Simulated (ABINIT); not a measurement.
# Quasiparticle gap of SiC (F-43m) in ABINIT, part 3 of 3

Aim: the G0W0 gap of SiC (F-43m) on PBE, step by step.

ABINIT 10.8.3; PBE and many-body steps on it, plane waves. Known limits of the many-body steps: not at the basis limit.

So far. Step 4 (Empty states on the mesh, 6×6×6 mesh, 537 bands): On this mesh the gap is 1.361 eV. Step 5 (Screening, 6×6×6 mesh, 529 bands, screening to 598.7 eV): Local fields lower ε∞ by 9 %.

### 6. Self-energy, 6×6×6 mesh, 529 bands, screening to 598.7 eV

The self-energy is evaluated for the states that the input lists, and the levels follow from it, in one-shot runs by the linearised quasiparticle equation.

This step: G0W0 on PBE, plane waves, norm-conserving pseudopotentials.

run.abi

```
acell 3*1.0 Angstrom
rprim 
  -0.000000000000 2.179000000000 2.179000000000
  2.179000000000 -0.000000000000 2.179000000000
  2.179000000000 2.179000000000 -0.000000000000
ntypat 2
znucl 14 6
natom 2
typat 1 2
xred 
  0.000000000000 0.000000000000 0.000000000000
  0.250000000000 0.250000000000 0.250000000000
pp_dirpath "pseudos"
pseudos "Si.upf, C.upf"
ecut 37
ngkpt 6 6 6
nshiftk 1
shiftk 0 0 0
kptopt 1
chksymbreak 0
istwfk *1
occopt 1
irdwfk 1
optdriver 4
nband 529
gwcalctyp 0
ecutsigx 37
symsigma 1
nkptgw 3
kptgw 
  0.0000000000 0.0000000000 0.0000000000
  0.5000000000 0.5000000000 0.0000000000
  0.5000000000 0.0000000000 0.0000000000
bdgw 
  2 8
  3 6
  3 7
ecuteps 22
irdscr 1
ppmodel 1
indata_prefix "in"
outdata_prefix "out"
tmpdata_prefix "tmp"
```

Launch:

```bash
$ OMP_NUM_THREADS=1 mpirun -n 4 abinit run.abi > log
```

Numbers of over 12 decimals in the logs are rounded to 6 here.

The program printed:

```text
.Version 10.8.3 of ABINIT. v10.8.2 released Aug 2026.

 Symmetries : space group F-4 3 m (#216); Bravais cF (face-center cubic)
[... echo of the input left out ...]
== DATASET  1 ==================================================================
-   mpi_nproc: 4, omp_nthreads: 1 (-1 if OMP is not activated)

--- !DatasetInfo
iteration_state: {dtset: 1, }
dimensions: {natom: 2, nkpt: 16, mband: 529, nsppol: 1, nspinor: 1, nspden: 1, mpw: 1524, }
cutoff_energies: {ecut:  37.0, pawecutdg:  -1.0, }
electrons: {nelect:   8.00000000E+00, charge:   0.00000000E+00, occopt:   1.00000000E+00, tsmear:   1.00000000E-02, }

 SIGMA: Calculation of the GW corrections

 Based on a program developped by R.W. Godby, V. Olevano, G. Onida, and L. Reining.
 Incorporated in ABINIT by V. Olevano, G.-M. Rignanese, and M. Torrent.
.Using double precision arithmetic ; gwpc =  8

[... cell and pseudopotentials left out ...]
--------------------------------------------------------------------------------

 ==== K-mesh for the wavefunctions ====
 Number of points in the irreducible wedge :    16
[... list of points left out ...]
 Together with 24 symmetry operations and time-reversal symmetry
 yields   216 points in the full Brillouin Zone.

 ==== Q-mesh for screening function ====
 Number of points in the irreducible wedge :    16
[... list of points left out ...]
 Together with 24 symmetry operations and time-reversal symmetry
 yields   216 points in the full Brillouin Zone.

 vcoul_init : cutoff-mode = AUXILIARY_FUNCTION
 q-points for optical limit:   1
     1)      0.000010    0.000020    0.000030
 setmesh: FFT mesh size selected  =    32x   32x   32
          total number of points  =        32768

 Number of electrons calculated from density =    8.0000; Expected =    8.0000
 average of density, n =  0.057292
 r_s =    1.6092
 omega_plasma =   23.0888 [eV]

 === KS Band Gaps ===
  >>>> For spin  1
   Minimum direct gap =   4.5530 [eV], located at k-point      :   0.5000  0.5000  0.0000
   Fundamental gap    =   1.3613 [eV], Top of valence bands at :   0.0000  0.0000  0.0000
                                       Bottom of conduction at :   0.5000  0.5000  0.0000
 SIGMA fundamental parameters:
 PLASMON POLE MODEL  1
 number of plane-waves for SigmaX                 1459
 number of plane-waves for SigmaC and W            701
 number of plane-waves for wavefunctions          1459
 number of bands                                   529
 number of independent spin polarizations            1
 number of spinorial components                      1
 number of k-points in IBZ                          16
 number of q-points in IBZ                          16
 number of symmetry operations                      24
 number of k-points in BZ                          216
 number of q-points in BZ                          216
 number of frequencies for dSigma/dE                 9
 frequency step for dSigma/dE [eV]                0.25
 number of omega for Sigma on real axis              0
 max omega for Sigma on real axis  [eV]           0.00
 zcut for avoiding poles [eV]                     0.10

 EPSILON^-1 parameters (SCR file):
 dimension of the eps^-1 matrix on file            701
 dimension of the eps^-1 matrix used               701
 number of plane-waves for wavefunctions          1459
 number of bands                                   529
 number of q-points in IBZ                          16
 number of frequencies                               2
 number of real frequencies                          1
 number of imag frequencies                          1

 matrix elements of self-energy operator (all in [eV])

 Perturbative Calculation

--- !SelfEnergy_ee
iteration_state: {dtset: 1, }
kpoint     : [   0.000,    0.000,    0.000, ]
spin       : 1
KS_gap     :    6.223
QP_gap     :    7.145
Delta_QP_KS:    0.922
data: !SigmaeeData |
     Band     E0 <VxcDFT>   SigX SigC(E0)      Z dSigC/dE  Sig(E)    E-E0       E
        2   6.835 -14.930 -17.579   1.699   0.791  -0.264 -15.682  -0.752   6.083
        3   6.835 -14.930 -17.579   1.699   0.791  -0.264 -15.682  -0.752   6.083
        4   6.835 -14.930 -17.579   1.699   0.791  -0.264 -15.682  -0.752   6.083
        5  13.058 -13.213  -7.543  -5.455   0.789  -0.267 -13.043   0.170  13.228
        6  14.146 -11.327  -5.827  -5.223   0.805  -0.242 -11.104   0.223  14.369
        7  14.146 -11.327  -5.827  -5.223   0.805  -0.242 -11.104   0.223  14.369
        8  14.146 -11.327  -5.827  -5.223   0.805  -0.242 -11.104   0.223  14.369

--- !SelfEnergy_ee
iteration_state: {dtset: 1, }
kpoint     : [   0.500,    0.500,    0.000, ]
spin       : 1
KS_gap     :    4.553
QP_gap     :    5.638
Delta_QP_KS:    1.085
data: !SigmaeeData |
     Band     E0 <VxcDFT>   SigX SigC(E0)      Z dSigC/dE  Sig(E)    E-E0       E
        3   3.643 -13.567 -17.441   2.574   0.782  -0.279 -14.584  -1.016   2.627
        4   3.643 -13.567 -17.441   2.574   0.782  -0.279 -14.584  -1.016   2.627
        5   8.196 -10.505  -6.372  -4.049   0.820  -0.220 -10.436   0.069   8.265
        6  11.168 -10.770  -5.961  -4.524   0.822  -0.217 -10.536   0.234  11.403

--- !SelfEnergy_ee
iteration_state: {dtset: 1, }
kpoint     : [   0.500,    0.000,    0.000, ]
spin       : 1
KS_gap     :    6.485
QP_gap     :    7.551
Delta_QP_KS:    1.066
data: !SigmaeeData |
     Band     E0 <VxcDFT>   SigX SigC(E0)      Z dSigC/dE  Sig(E)    E-E0       E
        3   5.780 -14.503 -17.586   1.994   0.789  -0.268 -15.362  -0.859   4.921
        4   5.780 -14.503 -17.586   1.994   0.789  -0.268 -15.362  -0.859   4.921
        5  12.265 -12.167  -6.917  -4.993   0.805  -0.243 -11.960   0.207  12.472
        6  14.070 -10.984  -5.433  -5.186   0.810  -0.235 -10.688   0.296  14.366
        7  14.070 -10.984  -5.433  -5.186   0.810  -0.235 -10.688   0.296  14.366

== END DATASET(S) ==============================================================
================================================================================

 -outvars: echo values of variables after computation  --------
           etotal      0.0000000000E+00
            nband         529
             nkpt          16
          spgroup         216
 [... the other variables as echoed above ...]

 Calculation completed.
```

Wall time 19 min (4 MPI ranks of Arm Neoverse V1, shared host); peak memory 5 GiB.

Numbers from this step:

* G0W0 gap on the points computed: 2.182 eV
* starting gap on the mesh: 1.361 eV
* k of the valence top: 0, 0, 0
* k of the conduction bottom: 0.5, 0.5, 0
* Z at the valence top: 0.791
* Z at the conduction bottom: 0.82
* least direct G0W0 gap on the computed points: 5.638 eV

The gap on the mesh goes from 1.36 eV to 2.18 eV, a correction of +0.82 eV.

Limits: finite bands, cutoff and mesh. v1 is the top filled band, c1 the lowest empty one. The levels before and after the correction (eV, zero at the valence-band top of each column):

```
           conduction bottom  valence top
Kohn-Sham               1.36         0.00
     G0W0               2.18         0.00
```

```
                       level  energy (eV)
Kohn-Sham            Γ v3-v1        0.000
Kohn-Sham               Γ c1        6.223
Kohn-Sham            Γ c2-c4        7.311
Kohn-Sham  (0.5 0.5 0) v2-v1       -3.192
Kohn-Sham     (0.5 0.5 0) c1        1.361
Kohn-Sham     (0.5 0.5 0) c2        4.333
     G0W0            Γ v3-v1        0.000
     G0W0               Γ c1        7.145
     G0W0            Γ c2-c4        8.286
     G0W0  (0.5 0.5 0) v2-v1       -3.456
     G0W0     (0.5 0.5 0) c1        2.182
     G0W0     (0.5 0.5 0) c2        5.320
```

### 7. Where the time went

Times are wall times on 4 MPI ranks of Arm Neoverse V1, shared host, good to a factor of about two.

```
                          step    time  share  memory (GiB)
                  ground state   4.2 s    0 %          0.26
bands along the symmetry lines     4 s    0 %          0.24
      empty states on the mesh    17 s    1 %          0.77
                     screening  20 min   50 %           4.0
                   self-energy  19 min   48 %           5.0
```

### 8. Summary of results

| Property | Result |
| --- | --- |
| PBE gap | 1.36 eV, indirect |
| G0W0 gap on the mesh | 2.18 eV |
| GW settings | 6×6×6 mesh, 529 bands, screening to 598.7 eV, Godby-Needs plasmon pole |
| known limits | not at the basis limit |

**Reading.** G0W0 moves the gap on the mesh from 1.36 eV to 2.18 eV (+0.82 eV), with Z of 0.79 and 0.82 at the edges. Local fields lower the RPA ε∞ on this mesh from 7.74 to 7.08. Only 3 of the mesh's irreducible points were corrected, so a valley elsewhere could overtake. Against experiment, by G0W0@PBE: the gap of 2.18 eV lies −0.22 eV from the measured 2.4 eV (indirect, 2018); the gap of 2.18 eV lies −0.21 eV from the measured 2.39 eV (kind not stated, quoted 2020). The calculation has static nuclei and no excitons; a measured gap holds zero-point and thermal motion, which mostly lowers it. Bands and cutoff are finite, so the gap is not at the basis limit. The miss can reach some tenths of an eV and take either sign; the mesh is an error of its own. In the G0W0 run levels were corrected at 3 k points alone, so a gap called «on the mesh» is the least over those, and an edge elsewhere would be missed.

[Paths, hosts, dates, memory and timing lines, banners, echoed tables and standing remarks are left out of the program output.]

[Logs are printed without paths, hosts, clocks, repeated set-up lines and the standing remarks that a program may print on its own settings, such as how far it seeks lower states.]

[Runs of the session that timed out or met a known fault of the program may be left out.]

[Hosts, paths, dates, database ids (printed as entryN), source tags and the programs' standing remarks are cut or masked in the printed files.]

[G0W0 gaps are taken among the corrected bands and points alone; a level outside them can change the order at an edge.]

[Where the unnamed code stands beside ABINIT at settings called matched, ABINIT's density can come from a denser mesh and the files from another edition; pairs whose starting gaps differed by over 0.03 eV were left out, so agreement reads better than it is.]
